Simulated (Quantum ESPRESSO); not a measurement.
# Collinear magnetic orders of ErTe with Quantum ESPRESSO, part 2 of 2

Aim: find out which collinear order of ErTe costs least.

Quantum ESPRESSO 7.5; PBE with U = 6 eV on Er f (atomic projectors); plane waves with SSSP 1.3 efficiency PBE potentials, no spin-orbit coupling.

So far, absolute magnetization (μB): step 2 (run 1 (ferro +)) 2.36.

## (4) Run 3 (antiferro q=(0,1/2,1/2) +−)

The cell is doubled to 4 atoms to hold this order.

Contents of pw.in:

```
&CONTROL
  calculation = 'scf'
  prefix = 'pwscf'
  outdir = './tmp'
  pseudo_dir = './pseudo'
  disk_io = 'nowf'
/
&SYSTEM
  ibrav = 0
  nat = 4
  ntyp = 3
  ecutwfc = 50
  ecutrho = 400
  nbnd = 37
  occupations = 'smearing'
  smearing = 'fd'
  degauss = 0.00734986
  nspin = 2
  starting_magnetization(1) = 0.1364
  starting_magnetization(2) = -0.1364
  starting_magnetization(3) = 0
/
&ELECTRONS
  conv_thr = 8d-09
  electron_maxstep = 150
  mixing_beta = 0.3
/
ATOMIC_SPECIES
Er1   167.2590 Er.paw.z_22.atompaw.wentzcovitch.v1.2.upf
Er2   167.2590 Er.paw.z_22.atompaw.wentzcovitch.v1.2.upf
Te    127.6000 Te_pbe_v1.uspp.F.UPF
CELL_PARAMETERS angstrom
   0.0000000000    3.0315000000    3.0315000000
   6.0630000000    0.0000000000    6.0630000000
   6.0630000000    3.0315000000    3.0315000000
ATOMIC_POSITIONS crystal
Er1     0.0000000000    0.0000000000    0.0000000000
Er2     0.0000000000    0.5000000000    0.0000000000
Te      0.5000000000    0.0000000000    0.5000000000
Te      0.5000000000    0.5000000000    0.5000000000
K_POINTS automatic
6 3 6 0 0 0
HUBBARD {atomic}
U Er1-4f 6.0000
U Er2-4f 6.0000
```

Command:

```sh
OMP_NUM_THREADS=1 mpirun -n 2 pw.x -nk 2 -in pw.in > pw.out
```

The program printed:

```text
     [... lines left out ...]
Program PWSCF v.7.5 starts
     [... lines left out ...]
     number of atoms/cell      =            4
     [... lines left out ...]
     number of electrons       =        56.00
     number of Kohn-Sham states=           37
     kinetic-energy cutoff     =      50.0000  Ry
     charge density cutoff     =     400.0000  Ry
     scf convergence threshold =      8.0E-09
     [... lines left out ...]
     16 Sym. Ops., with inversion, found
     [... lines left out ...]
     number of k points=    20  Fermi-Dirac smearing, width (Ry)=  0.0073
     [... lines left out ...]
     iteration # 65     ecut=    50.00 Ry     beta= 0.30
     [... lines left out ...]
     Magnetic moment per site  (integrated on atomic sphere of radius R)
     atom   1 (R=0.292)  charge= 19.8910  magn=  2.6547
     atom   2 (R=0.292)  charge= 19.8653  magn= -2.7324
     atom   3 (R=0.292)  charge=  4.1916  magn=  0.0083
     atom   4 (R=0.292)  charge=  4.1938  magn= -0.0047
     [... lines left out ...]
     Tr[ns(  1)] (up, down, total) =   7.01016  4.38660 11.39676
     [... lines left out ...]
     Tr[ns(  2)] (up, down, total) =   4.31336  7.01228 11.32564
     [... lines left out ...]
     the Fermi energy is    12.5730 ev
!    total energy              =   -1824.99052232 Ry
     estimated scf accuracy    <          2.9E-09 Ry
     smearing contrib. (-TS)   =      -0.01557311 Ry
     [... lines left out ...]
     total magnetization       =    -0.07 Bohr mag/cell
     absolute magnetization    =     5.46 Bohr mag/cell
     convergence has been achieved in  65 iterations
```

Elapsed: 13 min, on 2 MPI ranks of Arm Neoverse V2, shared host; peak memory 1.3 GiB; 26 min of CPU time.

Spin moment in the atom's sphere by atom:

| atom | spin moment in the atom's sphere (μB) |
| --- | --- |
| Er1 | 2.65 |
| Er2 | -2.73 |
| Te3 | 0.01 |
| Te4 | 0.00 |

Numbers from this step:

| Item | Value |
| --- | --- |
| smearing term TS | 0.2119 eV |
| magnetization | -0.069 μB |
| absolute magnetization | 5.463 μB |
| final state | antiferromagnetic |

## (5) Run 4 (no spin polarisation)

Contents of pw.in:

```
&CONTROL
  calculation = 'scf'
  prefix = 'pwscf'
  outdir = './tmp'
  pseudo_dir = './pseudo'
  disk_io = 'nowf'
/
&SYSTEM
  ibrav = 0
  nat = 2
  ntyp = 2
  ecutwfc = 50
  ecutrho = 400
  nbnd = 21
  occupations = 'smearing'
  smearing = 'fd'
  degauss = 0.00734986
/
&ELECTRONS
  conv_thr = 4d-09
  electron_maxstep = 150
  mixing_beta = 0.3
/
ATOMIC_SPECIES
Er    167.2590 Er.paw.z_22.atompaw.wentzcovitch.v1.2.upf
Te    127.6000 Te_pbe_v1.uspp.F.UPF
CELL_PARAMETERS angstrom
   0.0000000000    3.0315000000    3.0315000000
   3.0315000000    0.0000000000    3.0315000000
   3.0315000000    3.0315000000    0.0000000000
ATOMIC_POSITIONS crystal
Er      0.0000000000    0.0000000000    0.0000000000
Te      0.5000000000    0.5000000000    0.5000000000
K_POINTS automatic
6 6 6 0 0 0
HUBBARD {atomic}
U Er-4f 6.0000
```

The program printed:

```text
     [... lines left out ...]
Program PWSCF v.7.5 starts
     [... lines left out ...]
     number of atoms/cell      =            2
     [... lines left out ...]
     number of electrons       =        28.00
     number of Kohn-Sham states=           21
     kinetic-energy cutoff     =      50.0000  Ry
     charge density cutoff     =     400.0000  Ry
     scf convergence threshold =      4.0E-09
     [... lines left out ...]
     48 Sym. Ops., with inversion, found
     [... lines left out ...]
     number of k points=    16  Fermi-Dirac smearing, width (Ry)=  0.0073
     [... lines left out ...]
     iteration # 22     ecut=    50.00 Ry     beta= 0.30
     [... lines left out ...]
     Tr[ns(  1)] =  11.94144
     [... lines left out ...]
     the Fermi energy is    11.1649 ev
!    total energy              =    -912.15896633 Ry
     estimated scf accuracy    <          4.3E-10 Ry
     smearing contrib. (-TS)   =      -0.03431696 Ry
     [... lines left out ...]
     convergence has been achieved in  22 iterations
```

Wall time 38 s (2 MPI ranks); peak memory 0.61 GiB; 75 s of CPU time.

This step gave:

```
smearing term TS : 0.4669 eV
final state      : non-magnetic (no spin polarisation)
```

## (6) The states side by side

An order is kept where moments of 0.15 μB or more survive with the typed signs; meshes match where a doubled cell samples the same k points as the first cell.

Orders:

| start | final state | typed order kept | energy over the lowest (meV a seeded atom) | largest site moment (μB) | net moment (μB a cell of the first run) | mesh matched | CPU time (s) |
| --- | --- | --- | --- | --- | --- | --- | --- |
| ferro + | ferromagnetic | yes | 2787 | 2.264 | 2.189 | yes | 145.6 |
| antiferro q=(0,1/2,1/2) +- | antiferromagnetic | yes | 0 | 2.732 | 0.03437 | yes | 1562 |
| no spin polarisation | non-magnetic | - | 4576 | 0 | 0 | yes | 74.82 |

## (7) Fillings of the first corrected shells

| start | type | spin | occupation numbers |
| --- | --- | --- | --- |
| ferro + | Er | up | 0.999 0.999 0.999 1.000 1.000 1.000 1.000 |
| ferro + | Er | down | 0.611 0.611 0.611 0.636 0.636 0.636 0.997 |
| antiferro q=(0,1/2,1/2) +- | Er1 | up | 1.001 1.001 1.001 1.002 1.002 1.002 1.002 |
| antiferro q=(0,1/2,1/2) +- | Er1 | down | 0.004 0.192 0.192 0.999 0.999 0.999 1.000 |
| antiferro q=(0,1/2,1/2) +- | Er2 | up | 0.104 0.104 0.104 1.000 1.001 1.001 1.001 |
| antiferro q=(0,1/2,1/2) +- | Er2 | down | 1.002 1.002 1.002 1.002 1.002 1.002 1.002 |

## (8) Results

| Property | Result |
| --- | --- |
| moments, largest by run | 2.26, 2.73, 0 μB |
| spread of the energies of the runs with moments | 2787 meV a seeded atom |

Under a U these runs seem to end in unlike orbital states: the fillings of their corrected shells differ, or their energies lie too far apart for exchange alone. The differences are then no exchange energies, and the ranking says little of the magnetic order. Seeding all runs from one set of occupation matrices is the usual remedy. Open 4f shells have many stationary orbital fillings, so the state need not be the lowest, and spin-only moments miss the orbital part. Energies are free energies at an electronic temperature of 1160 K, which lowers moments and differences where the moments are itinerant.

[Logs and program files are shortened in this print: banners, set-up blocks, solver, clock and traceback lines can be left out without a mark of their own.]

[Logs are printed without paths, hosts, clocks, repeated set-up lines and the standing remarks that a program may print on its own settings, such as how far it seeks lower states.]

[Hosts, paths, dates, database ids (printed as entryN), source tags and the programs' standing remarks are cut or masked in the printed files.]

[Where a cell is said to come from a database of computed structures, the database is the Materials Project.]
